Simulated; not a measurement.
# Charge state +1 of Sn_Sr in SrO (Fm-3m)

Wanted: the geometry of Sn_Sr at charge +1 in SrO (Fm-3m), and the states that it brings. We take a cell of 54 host atoms with 1 Sr taken out and 1 Sn put in.

Program: an electronic-structure code. Level of theory: plane-wave PAW DFT, r2SCAN; relaxation and single points of a defect supercell at fixed charge in a uniform background. Results are calculated unless marked as measured.

## 1. Starting point

The cell holds 54 atoms: 26 Sr, 27 O and 1 Sn. Cell: a = 10.947 Å, b = 10.947 Å, c = 10.947 Å, α = 60.0°, β = 60.0°, γ = 60.0°. It derives from SrO (space group Fm-3m). Nearest the centre at fractional (0.500, 0.500, 0.500): Sn27 at 0.00 Å, O30 at 2.58 Å, O36 at 2.58 Å, O52 at 2.58 Å, O48 at 2.58 Å, O46 at 2.58 Å, O34 at 2.58 Å, Sr11 at 3.65 Å. The cell carries charge +1.

As a file:

```xyz
54
Lattice="0.0000 7.7404 7.7404 7.7404 0.0000 7.7404 7.7404 7.7404 0.0000" Properties=species:S:1:pos:R:3 pbc="T T T"
Sr    2.5801    2.5801    2.5801
O     0.0000    0.0000    0.0000
Sr    5.1603    5.1603    2.5801
O     2.5801    2.5801    0.0000
Sr    7.7404    7.7404    2.5801
O     5.1603    5.1603    0.0000
Sr    5.1603    2.5801    5.1603
O     2.5801    0.0000    2.5801
Sr    7.7404    5.1603    5.1603
O     5.1603    2.5801    2.5801
Sr   10.3205    7.7404    5.1603
O     7.7404    5.1603    2.5801
Sr    7.7404    2.5801    7.7404
O     5.1603    0.0000    5.1603
Sr   10.3205    5.1603    7.7404
O     7.7404    2.5801    5.1603
Sr   12.9007    7.7404    7.7404
O    10.3205    5.1603    5.1603
Sr    2.5801    5.1603    5.1603
O     0.0000    2.5801    2.5801
Sr    5.1603    7.7404    5.1603
O     2.5801    5.1603    2.5801
Sr    7.7404   10.3205    5.1603
O     5.1603    7.7404    2.5801
Sr    5.1603    5.1603    7.7404
O     2.5801    2.5801    5.1603
Sn    7.7404    7.7404    7.7404
O     5.1603    5.1603    5.1603
Sr   10.3205   10.3205    7.7404
O     7.7404    7.7404    5.1603
Sr    7.7404    5.1603   10.3205
O     5.1603    2.5801    7.7404
Sr   10.3205    7.7404   10.3205
O     7.7404    5.1603    7.7404
Sr   12.9007   10.3205   10.3205
O    10.3205    7.7404    7.7404
Sr    2.5801    7.7404    7.7404
O     0.0000    5.1603    5.1603
Sr    5.1603   10.3205    7.7404
O     2.5801    7.7404    5.1603
Sr    7.7404   12.9007    7.7404
O     5.1603   10.3205    5.1603
Sr    5.1603    7.7404   10.3205
O     2.5801    5.1603    7.7404
Sr    7.7404   10.3205   10.3205
O     5.1603    7.7404    7.7404
Sr   10.3205   12.9007   10.3205
O     7.7404   10.3205    7.7404
Sr    7.7404    7.7404   12.9007
O     5.1603    5.1603   10.3205
Sr   10.3205   10.3205   12.9007
O     7.7404    7.7404   10.3205
Sr   12.9007   12.9007   12.9007
O    10.3205   10.3205   10.3205
```

Known beforehand: the electronic dielectric constant, 3.86, and the static one, 21.43, computed on the host (DFPT, PBEsol, on the r2SCAN cell), and a cell off the functional's own equilibrium shifts the ionic part.

The cell's shortest repeat is 10.9 Å.

Spin is on, and the cell's moment is fixed at 1 μB.

## 2. Geometry, r2SCAN

Each atom starts 0.05 Å or so off its site in a random direction: a symmetric start keeps its symmetry, and would miss off-centre moves and Jahn–Teller distortions. Forces are taken at one point at (¼, ¼, ¼). The cell holds 1 electron fewer than the neutral one, with a uniform background that keeps it neutral on the whole. The electron count is odd, so at least one spin is unpaired; this run locks the moment at 1 μB.

Input file qp1_M1.relax/input.yaml:

```yaml
crystal:
  lattice:
    - [0.0, 2.58013597, 2.58013597]
    - [2.58013597, 0.0, 2.58013597]
    - [2.58013597, 2.58013597, 0.0]
  atoms:
    - { symbol: Sr, position: [0.5, 0.5, 0.5] }
    - { symbol: O, position: [0.0, 0.0, 0.0] }
  supercell: [3, 3, 3]
  defects: [{ substitution: { at: 26, symbol: Sn } }]
total_charge: 1
basis:
  ecutwfc: 500
  xc_grid: 2
hamiltonian:
  xc: r2scan
  pseudopotentials: { kind: paw, paw: { folder: soft_1 } }
kpoints:
  mp_grid: { grid: [1, 1, 1], shift: [0.25, 0.25, 0.25] }
magnetization:
  spin_polarized: true
  initial_magnetization: 1
  spin_locking: { lock_magnetization: hard }
scf:
  occupations: { method: fixed }
  max_iter: 100
output:
  forces: true
  charged_corrections: { epsilon: 3.86, static_epsilon: 21.43 }
relax:
  f_tol: 0.02
  max_steps: 80
  random_displacement: { amplitude: 0.05, seed: 3533 }
checkpoint:
  write: "../qp1_M1.relax.run"
  compress: false
  write_wavefunctions: true
  write_every: 100000
```

Launch:

```bash
$ dft run input.yaml --threads 4 --pin off --max-ram 15073MiB --backend cpu --events-out ev --progress --plain --runs-dir out
```

Numbers of over 12 decimals in the logs are rounded to 6 here.

The program printed:

```text
[... repeated set-up lines and file paths are left out, and long positions are rounded to six places ...]
Warning: This run holds its total moment fixed (magnetization.spin_locking.lock_magnetization: hard) and mixes its density by anderson or broyden (scf.mixing.algorithm, typed or taken by auto). [...]
Engine: dft, aarch64-unknown-linux-gnu
Pseudopotentials: kind: paw
Pseudopotential: Sr, paw, valence charge 10, recommended cutoff 500 eV (meta_gga), soft_1/Sr.paw
Pseudopotential: O, paw, valence charge 6, recommended cutoff 500 eV (meta_gga), soft_1/O.paw
Pseudopotential: Sn, paw, valence charge 14, recommended cutoff 500 eV (meta_gga), soft_1/Sn.paw
Functional definition: r2SCAN
  parameter k0 = 0.174
  parameter k1 = 0.065
  parameter a1 = 4.9479
  exchange = r2scan_x(k0 = k0, k1 = k1, a1 = a1)
  correlation = r2scan_c
Crystal: 54 atoms, lattice volume = 927.516 Å³
Basis set: ecut = 500 eV, 23505 PW (Γ), exchange–correlation on 160×160×160 points (8 copies of the dense FFT grid, shifted against one another)
Bands: 272, of which v1, the nominal top of the filled ones, is band 218 counted from 1 (217 counted from 0)
Symmetry: 1 space group operations
k-points: 1
Non-local potential: Sr, projectors of the file, l = 0: 3, l = 1: 2, l = 2: 2
Non-local potential: O, projectors of the file, l = 0: 2, l = 1: 2, l = 2: 1
Non-local potential: Sn, projectors of the file, l = 0: 2, l = 1: 2, l = 2: 2, l = 3: 1
PAW form: soft (Blöchl's): semilocal exchange-correlation on the pseudo side does not see the compensation charge
PAW frozen core: Sr, regenerated for the run's functional (the file was generated under x = pbe(κ = 0.804, μ = 0.219515), c = pbe(β = 0.066725))
PAW frozen core: O, regenerated for the run's functional (the file was generated under x = pbe(κ = 0.804, μ = 0.219515), c = pbe(β = 0.066725))
PAW frozen core: Sn, regenerated for the run's functional (the file was generated under x = pbe(κ = 0.804, μ = 0.219515), c = pbe(β = 0.066725))
PAW one-centre angular grid: Sr, 302 points (default); XC on 160 Gauss nodes
PAW one-centre angular grid: O, 302 points (default); XC on 160 Gauss nodes
PAW one-centre angular grid: Sn, 590 points (default); XC on 160 Gauss nodes
Initial density: superposition of atomic densities (chi_scale 0.1, normalization cell, long waves kept (reshape's long-wave potential 0.33 eV rms))
Starting moments: Σ|m| = 1 μB on 54 of 54 sites
Initial wavefunctions: pseudopotential atomic-orbital guess
Functional: x = r2scan, c = r2scan; τ floored in thin density (d = 2e-4 eV/Å³)
SCF iter   1: F=—  HF=-113926.504793 eV  |F-HF|=—  |Δ(HF+E_count)|=         —  Δρ=3.77e-2 (↑3.77e-2 ↓3.75e-2)  dr2=7.36e1  dr2_τ=5.43e-1  dr2_m=8.25e-3  M=1.000 μB ∫|m|=1.009 μB  β_m=1.20  ethr=3.10e-3  ⟨swp⟩=18.0  Hψ=3213  notcnv=0  defer=102
preconditioner: auto → Resta (q_TF=auto, 2.405 Å⁻¹)  ε∞=3.2  [insulator: Δε(μ)=0.030 eV  Ē_g=16.119 eV  n_scr=228 (ndim 8)  ℏωp=23.9 eV  f_vac=0.000  ε∞_Penn≈3.2]
spin=Collinear: Resta preconditioning applied to the charge; magnetization (m = ρ↑ − ρ↓) channel mixes plain (no charge-response kernel on spin).
SCF iter   2: F=—  HF=-113919.252007 eV  |F-HF|=—  |Δ(HF+E_count)|=    7.25e0  Δρ=1.74e-2 (↑1.66e-2 ↓1.74e-2)  dr2=1.68e1  dr2_τ=1.95e-1  dr2_m=7.28e-2  M=1.000 μB ∫|m|=1.126 μB  β_m=1.20  ethr=3.10e-3  ⟨swp⟩=7.0  Hψ=1137  notcnv=0  defer=104  κ⁻¹=1.0e0(r=1)
SCF iter   3: F=—  HF=-113918.057387 eV  |F-HF|=—  |Δ(HF+E_count)|=    1.19e0  Δρ=1.08e-2 (↑1.08e-2 ↓1.04e-2)  dr2=6.70e0  dr2_τ=4.48e-2  dr2_m=7.21e-3  M=1.000 μB ∫|m|=1.232 μB  β_m=1.20  ethr=3.10e-3  ⟨swp⟩=3.5  Hψ=683  notcnv=0  defer=103  κ⁻¹=5.6e-2(r=2)
SCF iter   4: F=—  HF=-113918.470621 eV  |F-HF|=—  |Δ(HF+E_count)|=   4.13e-1  Δρ=4.52e-3 (↑4.23e-3 ↓4.52e-3)  dr2=7.68e-1  dr2_τ=6.83e-3  dr2_m=9.66e-3  M=1.000 μB ∫|m|=1.242 μB  β_m=1.20  ethr=1.54e-3  ⟨swp⟩=6.5  Hψ=1174  notcnv=0  defer=103  κ⁻¹=1.2e-2(r=3)
SCF iter   5: F=—  HF=-113918.580211 eV  |F-HF|=—  |Δ(HF+E_count)|=   1.10e-1  Δρ=2.60e-3 (↑2.60e-3 ↓2.55e-3)  dr2=2.40e-1  dr2_τ=2.87e-3  dr2_m=1.28e-3  M=1.000 μB ∫|m|=1.216 μB  β_m=1.20  ethr=1.77e-4  ⟨swp⟩=6.5  Hψ=786  notcnv=0  defer=104  κ⁻¹=2.9e-3(r=4)
SCF iter   6: F=—  HF=-113918.611211 eV  |F-HF|=—  |Δ(HF+E_count)|=   3.10e-2  Δρ=1.41e-3 (↑1.40e-3 ↓1.41e-3)  dr2=6.11e-2  dr2_τ=8.82e-4  dr2_m=8.75e-4  M=1.000 μB ∫|m|=1.207 μB  β_m=1.20  ethr=5.51e-5  ⟨swp⟩=6.0  Hψ=917  notcnv=0  defer=105  κ⁻¹=8.7e-4(r=5)
SCF iter   7: F=—  HF=-113918.625065 eV  |F-HF|=—  |Δ(HF+E_count)|=   1.39e-2  Δρ=4.82e-4 (↑4.82e-4 ↓4.52e-4)  dr2=5.47e-3  dr2_τ=1.17e-4  dr2_m=8.02e-5  M=1.000 μB ∫|m|=1.219 μB  β_m=1.20  ethr=1.40e-5  ⟨swp⟩=7.5  Hψ=636  notcnv=0  defer=105  κ⁻¹=2.1e-4(r=6)
SCF iter   8: F=—  HF=-113918.629111 eV  |F-HF|=—  |Δ(HF+E_count)|=   4.05e-3  Δρ=2.55e-4 (↑2.49e-4 ↓2.55e-4)  dr2=1.43e-3  dr2_τ=2.76e-5  dr2_m=3.82e-6  M=1.000 μB ∫|m|=1.221 μB  β_m=1.20  ethr=1.26e-6  ⟨swp⟩=3.5  Hψ=714  notcnv=0  defer=105  κ⁻¹=1.3e-5(r=7)
SCF iter   9: F=—  HF=-113918.629648 eV  |F-HF|=—  |Δ(HF+E_count)|=   5.37e-4  Δρ=9.12e-5 (↑9.08e-5 ↓9.12e-5)  dr2=1.65e-4  dr2_τ=4.39e-6  dr2_m=2.33e-6  M=1.000 μB ∫|m|=1.220 μB  β_m=1.20  ethr=3.28e-7  ⟨swp⟩=2.0  Hψ=838  notcnv=0  defer=105  κ⁻¹=2.9e-6(r=8)
SCF iter  10: F=—  HF=-113918.629757 eV  |F-HF|=—  |Δ(HF+E_count)|=   1.09e-4  Δρ=4.42e-5 (↑4.42e-5 ↓4.21e-5)  dr2=3.80e-5  dr2_τ=8.27e-7  dr2_m=1.84e-7  M=1.000 μB ∫|m|=1.219 μB  β_m=1.20  ethr=3.80e-8  ⟨swp⟩=2.5  Hψ=797  notcnv=0  defer=105  κ⁻¹=2.8e-6(r=8)
SCF iter  11: F=—  HF=-113918.629766 eV  |F-HF|=—  |Δ(HF+E_count)|=   9.49e-6  Δρ=1.99e-5 (↑1.85e-5 ↓1.99e-5)  dr2=7.16e-6  dr2_τ=2.05e-7  dr2_m=6.98e-8  M=1.000 μB ∫|m|=1.219 μB  β_m=1.20  ethr=2.30e-9  ⟨swp⟩=5.0  Hψ=1589  notcnv=0  κ⁻¹=1.2e-6(r=8)
SCF iter  12: F=-113918.629771 eV  HF=-113918.629771 eV  |F-HF|=1.24e-7  |Δ(HF+E_count)|=   4.92e-6  Δρ=6.24e-6 (↑5.92e-6 ↓6.24e-6)  dr2=9.77e-7  dr2_τ=1.96e-8  dr2_m=1.85e-8  M=1.000 μB ∫|m|=1.219 μB  ethr=1.65e-9  ⟨swp⟩=3.0  Hψ=1388  notcnv=0
SCF 1 converged in 12 iterations: F = -113918.629771 eV  dr2 = 9.77e-7
  greatest PAW one-centre occupation: 0.993 electrons in one spin orbital (limit 2), on the Sn atom at site 26 (counted from 0), in its partial waves of l = 2
relax step   1: F+E_penalty+E_count = -113918.62977146 eV  Δ(F+E_penalty+E_count) = +0.000e0 eV  max|allowed force component| = 8.926e-1 eV/Å  Δτ_max = 0.0000 Å  (12 SCF iters, dr2 threshold 1.00e-5 eV, accepted)
[... the SCF cycles and remarks between the steps are left out from here to the last step ...]
[...]
SCF iter   4: F=—  HF=-113919.521267 eV  |F-HF|=—  |Δ(HF+E_count)|=   2.28e-5  Δρ=6.01e-5 (↑6.01e-5 ↓5.66e-5)  dr2=9.35e-5  dr2_τ=1.62e-6  dr2_m=7.28e-7  M=1.000 μB ∫|m|=1.184 μB  β_m=1.20  ethr=2.72e-7  ⟨swp⟩=2.0  Hψ=830  notcnv=0  defer=102  κ⁻¹=1.9e-3(r=3)
SCF iter   5: F=—  HF=-113919.523032 eV  |F-HF|=—  |Δ(HF+E_count)|=   1.76e-3  Δρ=3.30e-5 (↑3.26e-5 ↓3.30e-5)  dr2=3.53e-5  dr2_τ=3.64e-7  dr2_m=9.02e-8  M=1.000 μB ∫|m|=1.184 μB  β_m=1.20  ethr=2.15e-8  ⟨swp⟩=2.0  Hψ=810  notcnv=0  defer=99  κ⁻¹=5.5e-4(r=4)
SCF iter   6: F=—  HF=-113919.523039 eV  |F-HF|=—  |Δ(HF+E_count)|=   7.41e-6  Δρ=1.24e-5 (↑1.24e-5 ↓1.18e-5)  dr2=4.00e-6  dr2_τ=7.00e-8  dr2_m=1.46e-7  M=1.000 μB ∫|m|=1.184 μB  β_m=1.20  ethr=8.12e-9  ⟨swp⟩=2.0  Hψ=816  notcnv=0  defer=99  κ⁻¹=1.3e-4(r=5)
SCF iter   7: F=—  HF=-113919.523041 eV  |F-HF|=—  |Δ(HF+E_count)|=   1.60e-6  Δρ=6.38e-6 (↑6.38e-6 ↓6.03e-6)  dr2=6.31e-7  dr2_τ=1.83e-8  dr2_m=7.21e-9  M=1.000 μB ∫|m|=1.184 μB  β_m=1.20  ethr=9.20e-10  ⟨swp⟩=2.0  Hψ=842  notcnv=0  defer=99  κ⁻¹=2.8e-5(r=6)
SCF iter   8: F=—  HF=-113919.523041 eV  |F-HF|=—  |Δ(HF+E_count)|=   3.12e-7  Δρ=3.83e-6 (↑3.73e-6 ↓3.83e-6)  dr2=2.22e-7  dr2_τ=6.39e-9  dr2_m=4.93e-10  M=1.000 μB ∫|m|=1.184 μB  β_m=1.20  ethr=1.45e-10  ⟨swp⟩=2.0  Hψ=802  notcnv=0  defer=99  κ⁻¹=4.3e-6(r=7)
SCF iter   9: F=-113919.523041 eV  HF=-113919.523041 eV  |F-HF|=1.41e-8  |Δ(HF+E_count)|=   1.35e-7  Δρ=1.10e-6 (↑1.06e-6 ↓1.10e-6)  dr2=2.09e-8  dr2_τ=6.50e-10  dr2_m=4.07e-10  M=1.000 μB ∫|m|=1.184 μB  ethr=2.30e-11  ⟨swp⟩=4.5  Hψ=1700  notcnv=0
SCF 9 converged in 9 iterations: F = -113919.523041 eV  dr2 = 2.09e-8
relax step   9: F+E_penalty+E_count = -113919.52304108 eV  Δ(F+E_penalty+E_count) = -1.391e-3 eV  max|allowed force component| = 2.624e-3 eV/Å  Δτ_max = 0.0302 Å  (9 SCF iters, accepted)
NSCF: frozen V_eff on 1 k-points
the band table was solved once a step of the walk had ended and its energy, with any forces and stress, was formed, with the checks that follow a solve (2898 applications of the Hamiltonian). They found nothing against the state; [...]
iter 1 solved again at ethr=4.82e-12 eV; its pass at ethr=3.10e-3 eV (dr2=2.10e-8 eV) is discarded
SCF iter   1: F=—  HF=-113919.523041 eV  |F-HF|=—  |Δ(HF+E_count)|=         —  Δρ=1.10e-6 (↑1.06e-6 ↓1.10e-6)  dr2=2.08e-8  dr2_τ=6.49e-10  dr2_m=4.09e-10  M=1.000 μB ∫|m|=1.184 μB  β_m=1.20  ethr=4.82e-12  ⟨swp⟩=2.5  Hψ=1803  notcnv=0
SCF iter   2: F=-113919.523041 eV  HF=-113919.523041 eV  |F-HF|=9.21e-9  |Δ(HF+E_count)|=   6.93e-9  Δρ=7.75e-7 (↑7.67e-7 ↓7.75e-7)  dr2=1.18e-8  dr2_τ=2.77e-10  dr2_m=1.67e-11  M=1.000 μB ∫|m|=1.184 μB  ethr=4.79e-12  ⟨swp⟩=3.0  Hψ=1067  notcnv=0
SCF 10 converged in 2 iterations: F = -113919.523041 eV  dr2 = 1.18e-8
NSCF: frozen V_eff on 1 k-points
the band table was solved once a step of the walk had ended and its energy, with any forces and stress, was formed, with the checks that follow a solve (1921 applications of the Hamiltonian). They found nothing against the state; [...]
SCF converged after 2 iterations
Stability not checked: this state was not tested for a lower state beside it, because the mixer in use, unlike msr1, does not test its closes by its own steps (another_mixer; see scf.mixing.algorithm and scf.lower_state_search)
Magnetization: 1.0000 μB (218.0000 up, 217.0000 down)
Absolute magnetization: 1.1794 μB (∫|ρ↑−ρ↓|, with the PAW one-centre terms)
Spin contamination: 0.0042 ħ² per cell (⟨S²⟩ above its minimum at these occupations)
Per-site moments (μB) at R_I (Å): [(2.156580814042515e-5, 1.063420), (0.0085878, 1.036600), (4.19602129052823e-8, 1.063674), [... 51 left out ...]
Free energy (F): -113919.523041 eV
Harris-Foulkes:  -113919.523041 eV  (|F-HF|=9.21e-9)
Internal energy: -113919.523041 eV  (E = F + TS)
E sigma→0 (E₀):  -113919.523041 eV
Fermi energy:    8.959723 (↑ 8.959723, ↓ 7.493002) eV
--- Per-component energies (eV) ---
  E_band       = -1960.191335
  E_kinetic    = 10862.284643
  E_local      = -24636.187959  (includes V_loc(G=0)·N_el)
  E_nonlocal   = 7583.826884
  E_hartree    = 6908.482107
  E_xc         = -6365.252880
  E_vxc        = -7343.118372  (∫ρ·V_xc dr)
  E_paw        = -79342.371198  (= ΣΔE_a)
  E_vpaw       = -2666.829513  (= ΣTr[D̂ρ^β])
  E_aug_tail   = 0.007462  (compensation charges beyond the density's cutoff)
  E_vtau       = 422.861250  (kinetic-family band-sum trace: ∫τ·v_τ [+ j·A + Jᵃ·Aᵃ] dr)
  E_ewald      = -28926.388070
  E_core_change = -3.924030  (= ΣΔE_core)
  E_smearing   = -0.000000  (= −TS)
  E_closure    = 0.000000  (closes the sum)
  E_deformation_potential = 18.476627  (in the stress; not in F)
  Σ components = -113919.523041   (vs F -113919.523041, Δ=0.00e0)
--- Forces (eV/Å), atoms counted from 1 ---
  atom   1  Sr    -0.00013511    -0.00040993     0.00012527
  atom   2  O     -0.00034239     0.00102582    -0.00043315
  [... 6 atoms left out ...]
  atom   9  Sr     0.00014128    -0.00011128    -0.00019920
  [... 1 atom left out ...]
  atom  11  Sr    -0.00032816     0.00022759    -0.00065411
  [... 3 atoms left out ...]
  atom  15  Sr     0.00019327    -0.00079113    -0.00003424
  [... 11 atoms left out ...]
  atom  27  Sn    -0.00018016    -0.00268721    -0.00108813
  [... 2 atoms left out ...]
  atom  30  O     -0.00069259    -0.00159340     0.00027289
  [... 3 atoms left out ...]
  atom  34  O     -0.00123296    -0.00100633    -0.00076342
  [... 1 atom left out ...]
  atom  36  O     -0.00229658    -0.00031025    -0.00007221
  [... 9 atoms left out ...]
  atom  46  O     -0.00009754    -0.00160558     0.00007340
  [... 1 atom left out ...]
  atom  48  O      0.00080137     0.00165969    -0.00015763
  [... 3 atoms left out ...]
  atom  52  O      0.00090627    -0.00025367    -0.00140732
  [... 2 atoms left out ...]
  max |Σ_I F_I| component: 3.48e-3 eV/Å
--- Charged-cell corrections in eV (Makov–Payne, q = +1.000 e, ε = 21.430) ---
  F (periodic)     = -113919.523041  (uncorrected; the corrections below are reported, never added to it)
  E_corr1          = +0.099502  (monopole, q²α_M/2εL)
  F Makov-Payne    = -113919.423539  (F + E_corr1; no measured alignment; for a localised charge, not one spread in a band: unchecked)
  no potential alignment in this run, which stands beside a crystal: run the host's input off dft write-host-input, and read the two finished runs by dft place-levels (neither reads a slab, a wire or a sheet, whose cell leaves a vacuum)
--- Band table (eV) ---
  k-point 0 ↑: bands = ["-25.9852", "-25.9425", "-25.9419", "-25.7897", [... 264 left out ...] "15.5398", "15.6599", "15.6608", "15.8380"]
  k-point 0 ↓: bands = ["-25.9829", "-25.9402", "-25.9396", "-25.7895", [... 264 left out ...] "15.5485", "15.6664", "15.6673", "15.8658"]
--- Relaxed structure (9 steps of the walk, 8 accepted, 0 SCFs on fresh bases) ---
  F+E_penalty+E_count = -113919.52304108 eV   max|allowed force component| = 2.624e-3 eV/Å
  atoms:
    - { symbol: Sr, position: [0.167081, 0.166802, 0.166190] }
    - { symbol: O, position: [0.002796, 0.002729, 0.001936] }
    [... 6 atoms left out ...]
    - { symbol: Sr, position: [0.162017, 0.499359, 0.498731] }
    [... 1 atom left out ...]
    - { symbol: Sr, position: [0.166302, 0.503327, 0.832049] }
    [... 3 atoms left out ...]
    - { symbol: Sr, position: [0.166354, 0.832609, 0.502694] }
    [... 11 atoms left out ...]
    - { symbol: Sn, position: [0.492243, 0.491598, 0.491269] }
    [... 2 atoms left out ...]
    - { symbol: O, position: [0.353806, 0.353435, 0.642371] }
    [... 3 atoms left out ...]
    - { symbol: O, position: [0.353838, 0.642868, 0.352945] }
    [... 1 atom left out ...]
    - { symbol: O, position: [0.325541, 0.672123, 0.671530] }
    [... 9 atoms left out ...]
    - { symbol: O, position: [0.643263, 0.353416, 0.352907] }
    [... 1 atom left out ...]
    - { symbol: O, position: [0.672033, 0.325601, 0.671096] }
    [... 3 atoms left out ...]
    - { symbol: O, position: [0.672349, 0.672019, 0.324712] }
    [... 2 atoms left out ...]
```

Wall time 7.1 min (4 threads of Arm Neoverse V1, shared host); peak memory 3.9 GiB; 28 min of CPU time.

The steps of the relaxation:

| step | energy less that of the first step (eV) | largest force component (eV/Å) |
| --- | --- | --- |
| 1 | 0.0000 | 0.8926 |
| 2 | -0.3220 | 0.7553 |
| 3 | -0.7583 | 0.1360 |
| 4 | -0.7732 | 0.1243 |
| 5 | -0.8070 | 0.1904 |
| 6 | -0.8834 | 0.1117 |
| 7 | -0.8622 | 0.4648 |
| 8 | -0.8919 | 0.0275 |
| 9 | -0.8933 | 0.0026 |

Relaxation step 7 was tried and not accepted.

The atoms that moved most (Å, from the sites as typed, ahead of the random displacement, the mean shift of all atoms taken out):

| atom | dx | dy | dz | length |
| --- | --- | --- | --- | --- |
| O34 | -0.028 | 0.313 | -0.028 | 0.316 |
| O30 | -0.028 | -0.027 | 0.312 | 0.314 |
| O46 | 0.312 | -0.027 | -0.028 | 0.314 |
| Sn27 | -0.128 | -0.125 | -0.127 | 0.219 |
| O36 | 0.085 | -0.020 | -0.020 | 0.089 |
| O52 | -0.021 | -0.020 | 0.083 | 0.088 |
| O48 | -0.021 | 0.079 | -0.020 | 0.084 |
| O2 | 0.041 | 0.039 | 0.041 | 0.070 |

The largest force component ends at 0.0026 eV/Å, within the tolerance of 0.02 eV/Å. The energy fell by 0.89 eV, counted from the randomly displaced start.

Neighbours of Sn27 at the end:

| atom | distance (Å) |
| --- | --- |
| O46 | 2.145 |
| O30 | 2.146 |
| O34 | 2.147 |
| O48 | 2.788 |
| O52 | 2.795 |
| O36 | 2.797 |
| Sr21 | 3.532 |
| Sr25 | 3.533 |
| Sr9 | 3.533 |

[end of part 1 of 2]

[Logs are printed without paths, hosts, clocks, repeated set-up lines and the standing remarks that a program may print on its own settings, such as how far it seeks lower states.]

[Hosts, paths, dates, database ids (printed as entryN), source tags and the programs' standing remarks are cut or masked in the printed files.]

[A defect's name tells the site on which it was built; relaxed atoms can leave that site.]

[For some hosts the program warned that the k-mesh of the response run may be too coarse for force constants and the static dielectric constant; such warnings are not shown here.]
